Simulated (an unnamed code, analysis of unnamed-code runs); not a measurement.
## Levels of the vacancy V_S (site 2) in Li9S3N (Pm-3m)

Wanted: the transition levels of a vacancy in Li9S3N (Pm-3m), from a cell of 78 host atoms with 1 S taken out.

Method: place-levels on PBEsol runs: charge-transition levels and formation energies with image-charge correction and potential alignment at the atomic sites, in the unnamed code.

## (1) The structure

The cell holds 77 atoms: 54 Li, 17 S and 6 N. Cell: a = 12.197 Å, b = 7.714 Å, c = 10.909 Å, α = 90.0°, β = 90.0°, γ = 108.4°. It derives from Li9S3N (space group Pm-3m). Nearest the centre at fractional (0.667, 0.833, 0.500): Li3 at 2.48 Å, Li54 at 2.48 Å, Li57 at 2.48 Å, Li9 at 2.48 Å, Li24 at 2.48 Å, Li51 at 2.48 Å, Li44 at 2.48 Å, Li26 at 2.48 Å.

Coordinates:

```xyz
77
Lattice="10.9095 5.4547 0.0000 -5.4547 5.4547 0.0000 0.0000 0.0000 10.9095" Properties=species:S:1:pos:R:3 pbc="T T T"
Li   -1.1835    1.1835    4.2713
Li   -1.1835    6.6382    4.2713
Li    4.2713    6.6382    4.2713
Li    1.1835    1.1835    1.1835
Li    1.1835    6.6382    1.1835
Li    6.6382    6.6382    1.1835
Li   -1.1835    4.2713    4.2713
Li    4.2713    4.2713    4.2713
Li    4.2713    9.7260    4.2713
Li   -4.2713    4.2713    1.1835
Li    1.1835    4.2713    1.1835
Li    6.6382    4.2713    1.1835
Li   -1.1835    1.1835    1.1835
Li   -1.1835    6.6382    1.1835
Li    4.2713    6.6382    1.1835
Li   -1.1835    4.2713    1.1835
Li    4.2713    4.2713    1.1835
Li    4.2713    9.7260    1.1835
Li   -2.7274    2.7274    2.7274
Li    2.7274    2.7274    2.7274
Li    2.7274    8.1821    2.7274
Li   -4.2713    4.2713    4.2713
Li    1.1835    4.2713    4.2713
Li    6.6382    4.2713    4.2713
Li    1.1835    1.1835    4.2713
Li    1.1835    6.6382    4.2713
Li    6.6382    6.6382    4.2713
S    -2.7274    2.7274    0.0000
S     2.7274    2.7274    0.0000
S     2.7274    8.1821    0.0000
S     0.0000    2.7274    2.7274
S     5.4547    2.7274    2.7274
S     5.4547    8.1821    2.7274
S    -2.7274    5.4547    2.7274
S     2.7274    5.4547    2.7274
S     8.1821    5.4547    2.7274
N     0.0000    0.0000    0.0000
N     0.0000    5.4547    0.0000
N     5.4547    5.4547    0.0000
Li   -1.1835    1.1835    9.7260
Li   -1.1835    6.6382    9.7260
Li    4.2713    6.6382    9.7260
Li    1.1835    1.1835    6.6382
Li    1.1835    6.6382    6.6382
Li    6.6382    6.6382    6.6382
Li   -1.1835    4.2713    9.7260
Li    4.2713    4.2713    9.7260
Li    4.2713    9.7260    9.7260
Li   -4.2713    4.2713    6.6382
Li    1.1835    4.2713    6.6382
Li    6.6382    4.2713    6.6382
Li   -1.1835    1.1835    6.6382
Li   -1.1835    6.6382    6.6382
Li    4.2713    6.6382    6.6382
Li   -1.1835    4.2713    6.6382
Li    4.2713    4.2713    6.6382
Li    4.2713    9.7260    6.6382
Li   -2.7274    2.7274    8.1821
Li    2.7274    2.7274    8.1821
Li    2.7274    8.1821    8.1821
Li   -4.2713    4.2713    9.7260
Li    1.1835    4.2713    9.7260
Li    6.6382    4.2713    9.7260
Li    1.1835    1.1835    9.7260
Li    1.1835    6.6382    9.7260
Li    6.6382    6.6382    9.7260
S    -2.7274    2.7274    5.4547
S     2.7274    2.7274    5.4547
S     0.0000    2.7274    8.1821
S     5.4547    2.7274    8.1821
S     5.4547    8.1821    8.1821
S    -2.7274    5.4547    8.1821
S     2.7274    5.4547    8.1821
S     8.1821    5.4547    8.1821
N     0.0000    0.0000    5.4547
N     0.0000    5.4547    5.4547
N     5.4547    5.4547    5.4547
```

The host's dielectric constants go in as inputs: 4.54 for the electrons alone, 11.18 with the ions, from a response run on this crystal (DFPT, PBEsol) at that run's own cell.

The cell's shortest repeat is 7.7 Å.

## (2) What was run first

Levels follow from differences of total energies between charge states, each relaxed by itself.

Each atom starts 0.03 Å or so off its site in a random direction: a symmetric start keeps its symmetry, and would miss off-centre moves and Jahn–Teller distortions. Forces are taken at the zone centre alone. The cell holds 1 electron fewer than the neutral one, with a uniform background that keeps it neutral on the whole. The electron count is odd, so at least one spin is unpaired; this run locks the moment at 1 μB.

The sampling was tested on the host first: at the k-points planned (1x1x1 Gamma-centred) its energy lies 0.038 eV an atom from the dense-mesh value, so the final energies take a denser sampling.

One of the inputs; charge, spin and start change from state to state.

The input, qp1_M1.relax_smeared/input.yaml:

```yaml
crystal:
  lattice:
    - [10.90945604, 5.45472802, 0.0]
    - [-5.45472802, 5.45472802, 0.0]
    - [0.0, 0.0, 5.45472802]
  atoms:
    - { symbol: Li, position: [0.0, 0.21696274, 0.78303726] }
    - { symbol: Li, position: [0.33333333, 0.8836294, 0.78303726] }
    - { symbol: Li, position: [0.66666667, 0.55029607, 0.78303726] }
    - { symbol: Li, position: [0.14464182, 0.07232091, 0.21696274] }
    - { symbol: Li, position: [0.47797516, 0.73898758, 0.21696274] }
    - { symbol: Li, position: [0.81130849, 0.40565425, 0.21696274] }
    - { symbol: Li, position: [0.18869151, 0.59434575, 0.78303726] }
    - { symbol: Li, position: [0.52202484, 0.26101242, 0.78303726] }
    - { symbol: Li, position: [0.85535818, 0.92767909, 0.78303726] }
    - { symbol: Li, position: [0.0, 0.78303726, 0.21696274] }
    - { symbol: Li, position: [0.33333333, 0.44970393, 0.21696274] }
    - { symbol: Li, position: [0.66666667, 0.1163706, 0.21696274] }
    - { symbol: Li, position: [0.0, 0.21696274, 0.21696274] }
    - { symbol: Li, position: [0.33333333, 0.8836294, 0.21696274] }
    - { symbol: Li, position: [0.66666667, 0.55029607, 0.21696274] }
    - { symbol: Li, position: [0.18869151, 0.59434575, 0.21696274] }
    - { symbol: Li, position: [0.52202484, 0.26101242, 0.21696274] }
    - { symbol: Li, position: [0.85535818, 0.92767909, 0.21696274] }
    - { symbol: Li, position: [0.0, 0.5, 0.5] }
    - { symbol: Li, position: [0.33333333, 0.16666667, 0.5] }
    - { symbol: Li, position: [0.66666667, 0.83333333, 0.5] }
    - { symbol: Li, position: [0.0, 0.78303726, 0.78303726] }
    - { symbol: Li, position: [0.33333333, 0.44970393, 0.78303726] }
    - { symbol: Li, position: [0.66666667, 0.1163706, 0.78303726] }
    - { symbol: Li, position: [0.14464182, 0.07232091, 0.78303726] }
    - { symbol: Li, position: [0.47797516, 0.73898758, 0.78303726] }
    - { symbol: Li, position: [0.81130849, 0.40565425, 0.78303726] }
    - { symbol: S, position: [0.0, 0.5, 0.0] }
    - { symbol: S, position: [0.33333333, 0.16666667, 0.0] }
    - { symbol: S, position: [0.66666667, 0.83333333, 0.0] }
    - { symbol: S, position: [0.16666667, 0.33333333, 0.5] }
    - { symbol: S, position: [0.5, 0.0, 0.5] }
    - { symbol: S, position: [0.83333333, 0.66666667, 0.5] }
    - { symbol: S, position: [0.16666667, 0.83333333, 0.5] }
    - { symbol: S, position: [0.5, 0.5, 0.5] }
    - { symbol: S, position: [0.83333333, 0.16666667, 0.5] }
    - { symbol: "N", position: [0.0, 0.0, 0.0] }
    - { symbol: "N", position: [0.33333333, 0.66666667, 0.0] }
    - { symbol: "N", position: [0.66666667, 0.33333333, 0.0] }
  supercell: [1, 1, 2]
  defects: [{ vacancy: 68 }]
total_charge: 1
basis:
  ecutwfc: 520
  xc_grid: 2
hamiltonian:
  xc: pbesol
kpoints:
  mp_grid: { grid: [1, 1, 1] }
magnetization:
  spin_polarized: true
  initial_magnetization: 1
  spin_locking: { lock_magnetization: hard }
scf:
  occupations: { method: fermi_dirac, width: 0.01 }
  max_iter: 60
output:
  forces: true
  charged_corrections: { epsilon: 4.54, static_epsilon: 11.18 }
relax:
  f_tol: 0.01
  max_steps: 80
  random_displacement: { amplitude: 0.03, seed: 7 }
checkpoint:
  write: "../qp1_M1.relax_smeared.run"
  compress: false
  write_wavefunctions: true
  write_every: 100000
```

The run is started by

```bash
dft run input.yaml --threads 4 --pin off --max-ram 7536MiB --backend cpu --events-out ev --progress --plain --runs-dir out
```

The relaxed structure is kept and the sampling changed to a 2×2×2 shifted mesh.

The run of this state that the levels use, under PBEsol:

The input, qp1_M1.point/input.yaml:

```yaml
crystal:
  checkpoint: "../qp1_M1.relax_smeared.run"
  host: checkpoint
total_charge: 1
basis:
  ecutwfc: 520
  xc_grid: 2
hamiltonian:
  xc: pbesol
kpoints:
  mp_grid: { grid: [2, 2, 2], shift: [0.5, 0.5, 0.5] }
magnetization:
  spin_polarized: true
  initial_magnetization: 1
  spin_locking: { lock_magnetization: hard }
scf:
  occupations: { method: fermi_dirac, width: 0.01 }
  max_iter: 60
output:
  forces: true
  eigenvalues: true
  charged_corrections:
    epsilon: 4.54
    static_epsilon: 11.18
    defect_position: [0.666667, 0.833333, 0.5]
  eigenstates: { localisation: true }
  populations: true
  efg: {}
  band_densities: [{ bands: [v1, v1] }, { bands: [c1, c1] }]
  write_density: true
  write_potential: true
  volumetric_format: npy
checkpoint:
  read: "../qp1_M1.relax_smeared.run"
  write: "../qp1_M1.point.run"
  compress: false
  write_wavefunctions: false
  write_every: 100000
```

Relaxations under PBEsol at the zone centre alone; times on 4 threads of Intel Xeon Platinum 8488C (Sapphire Rapids), shared host:

| charge | moment (μB) | occupations | outcome | steps | largest displacement against the far atoms (Å) | time |
| --- | --- | --- | --- | --- | --- | --- |
| +1 | 1 | fermi-dirac | converged | 6 | 0.18 | 43 s |
| 0 | 0 | fermi-dirac | converged | 6 | 0.14 | 20 s |

Single points under PBEsol at a 2×2×2 shifted mesh; times on 4 threads of Intel Xeon Platinum 8488C (Sapphire Rapids), shared host:

| charge | moment (μB) | occupations | outcome | time |
| --- | --- | --- | --- | --- |
| +1 | 1 | fermi-dirac | converged | 2.1 min |
| 0 | 0 | fermi-dirac | converged | 46 s |

Distances (Å) from the ideal centre to the nearest atoms after relaxation with PBEsol:

| charge | moment (μB) | 1. | 2. | 3. | 4. | 5. | 6. |
| --- | --- | --- | --- | --- | --- | --- | --- |
| 0 | 0 | Li 2.49 | Li 2.49 | Li 2.49 | Li 2.49 | Li 2.51 | Li 2.51 |
| +1 | 1 | Li 2.60 | Li 2.61 | Li 2.61 | Li 2.61 | Li 2.61 | Li 2.61 |

## (3) Placing the levels, PBEsol

A charged cell interacts with its images and the background, and its potential has another zero than the host's. place-levels removes the first by a point-charge model, screened by the static dielectric constant since the ions have relaxed around the charge, and the second by comparing potentials at atoms far from the defect.

The host is a run of the defect-free crystal in the same cutoffs, grids and k-points, so that basis and sampling errors cancel in part in the differences. Its band edges come from a run of the primitive cell that searches the zone for them. The host is run in a cell of 39 atoms on a matching mesh.

The input, levels.point.yaml:

```yaml
host:
  run: host.point.run
  levels_from: { run: edges.point.run }
states: [qp1_M1.point.run, q0.point.run]
geometry_from:
  qp1_M1.point.run: qp1_M1.relax_smeared.run
  q0.point.run: q0.relax_smeared.run
  host.point.run: host.relax.run
epsilon: 4.54
static_epsilon: 11.18
vertical:
  - { from: qp1_M1.point.run, to: qp1_M1.point_neutral.run }
```

The run is started by

```bash
dft place-levels levels.point.yaml -- --threads 4 --pin off --max-ram 7536MiB
```

Numbers of over 12 decimals in the logs are rounded to 6 here.

Log:

```text
(+1/0) 1.288 eV above the valence edge, 1.066 eV under the conduction edge
vertical +1 to 0: no energy, since no alignment is typed
  the change from vertical[0].from (qp1_M1.point.run) to vertical[0].to (qp1_M1.point_neutral.run): by its potential at epsilon 4.54 it stands at 0.667 0.833 0.500, with an rms radius of about 2.2 Å (1.3 1.2 1.4 Å across the planes of the cell's vectors); [...]
  edges by pbesol of host.levels_from (edges.point.run), its mesh sampled to repeats of 27.27 Å (the valence edge +0.073 eV and the conduction edge -0.575 eV from those of the host's own run), gap 2.355 eV; the host is sampled to repeats of 24.39 Å
  the defect's cells are sampled to repeats of 24.39 Å, like sampling
  charge +1: -28359.5540 eV with its correction of -0.051 eV, at epsilon 11.18, aligned at sites: -0.2257 eV, mean over 67 atomic sites at or beyond 3.86 Å from the defect at [0.6667, 0.8333, 0.5000], with -0.006288 for the charge's moments and without [...]
  charge 0: +0.000 eV for its dipole among its images, +0.000 omitted
  of states[0] (qp1_M1.point.run): its sublattices stand up to 0.0115 Å off the host's, which by the two runs' forces adds about +0.01 eV to its energy against the host's, and moves the band edges: relax the crystal first, and build the cells on it
  of vertical[0].from (qp1_M1.point.run): its sublattices stand up to 0.0115 Å off the host's, which by the two runs' forces adds about +0.01 eV to its energy against the host's, and moves the band edges: relax the crystal first, and build the cells on it
```

Wall time 0.22 s (4 threads of Intel Xeon Platinum 8488C (Sapphire Rapids), shared host).

Levels between the charges placed, in eV above the valence top:

|  | gap (eV) | (+1/0) |
| --- | --- | --- |
| PBEsol | 2.35 | 1.29 |

Corrections by state:

| charge | moment (μB) | image terms and alignment (eV) | band filling (eV) | ε used | over the lowest of its charge, as the program ranks them, band filling apart (eV) |
| --- | --- | --- | --- | --- | --- |
| +1 | 1.0 | -0.051 | - | 11.18 | 0.000 |
| 0 | 0.0 | 0.000 | - | - | 0.000 |

The charged structures listed were also run neutral, and place-levels reads from each pair, by the potential or the spins, how wide the charge is by which they differ; that can be the carrier of either run.

| charge | rms radius (Å) | spread where it is widest against the cell (Å) | wide from (Å) | reading |
| --- | --- | --- | --- | --- |
| +1 | 2.2 | 1.15 | 1.27 | narrow |

The neutral runs of these pairs need not share the spin of the lowest neutral state, and very wide values only mean spread over the cell.

From the program's caveats on the states, each cut to its opening words:

- charge +1 (1 μB): its sublattices stand up to 0.0115 Å off the host's, which by the two runs' forces adds about +0.01 eV to its energy against the host's, and moves the band [...]

## (4) The same at the relaxations' own k-points

The relaxations' own energies give the levels at their sampling, for comparison.

The input, levels.relax_mesh.yaml:

```yaml
host:
  run: host.relax.run
  levels_from: { run: edges.relax.run }
states: [qp1_M1.relax_smeared.run, q0.relax_smeared.run]
```

The run is started by

```bash
dft place-levels levels.relax_mesh.yaml -- --threads 4 --pin off --max-ram 7536MiB
```

Log:

```text
(+1/0) 1.094 eV above the valence edge, 1.260 eV under the conduction edge
  edges by pbesol of host.levels_from (edges.relax.run), its mesh sampled to repeats of 27.27 Å (the valence edge -0.069 eV and the conduction edge -0.010 eV from those of the host's own run), gap 2.355 eV; the host is sampled to repeats of 7.71 Å
[... the lines on each state left out ...]
```

Run time: 0.1 s. Hardware: 4 threads.

Levels between neighbouring charges, in eV above the valence top:

|  | gap (eV) | (+1/0) |
| --- | --- | --- |
| the zone centre alone | 2.35 | 1.09 |
| a 2×2×2 shifted mesh | 2.35 | 1.29 |

Going from the zone centre alone to a 2×2×2 shifted mesh moves the levels that carry no band-filling term by up to 0.19 eV.

## (5) Outcome

* gap of the host: 2.35 eV (PBEsol)
* level (plus 1/0): 1.29 eV above the valence top
* lowest of the charges placed, just above the valence top (0.02 eV): +1
* lowest of the charges placed, just below the conduction bottom (0.02 eV): 0

Of the charges placed (0 and +1), the lowest changes at 1.29 eV (+1/0) above the valence top, in a gap of 2.35 eV. Charges above +1 and below 0 were not placed, so these runs say nothing of levels that involve them. States placed: +1 at 1 μB; 0 at 0 μB. Other spin states or structures, where not listed, weren't placed. Going from the zone centre alone to a 2×2×2 shifted mesh moves the levels that carry no band-filling term by up to 0.19 eV. What this leaves open: the images are only 7.7 Å apart; PBEsol makes the gap too small and tends to spread out bound carriers; force components of up to 0.10 eV/Å remain in a run at the final settings.

[Logs are printed without paths, hosts, clocks, repeated set-up lines and the standing remarks that a program may print on its own settings, such as how far it seeks lower states.]

[Hosts, paths, dates, database ids (printed as entryN), source tags and the programs' standing remarks are cut or masked in the printed files.]

[Where a table of states has a column of steps, it counts the stored structures, which are thinned; the runs took as many ionic steps or more.]

[A defect's name tells the site on which it was built; relaxed atoms can leave that site.]

[For some hosts the program warned that the k-mesh of the response run may be too coarse for force constants and the static dielectric constant; such warnings are not shown here.]
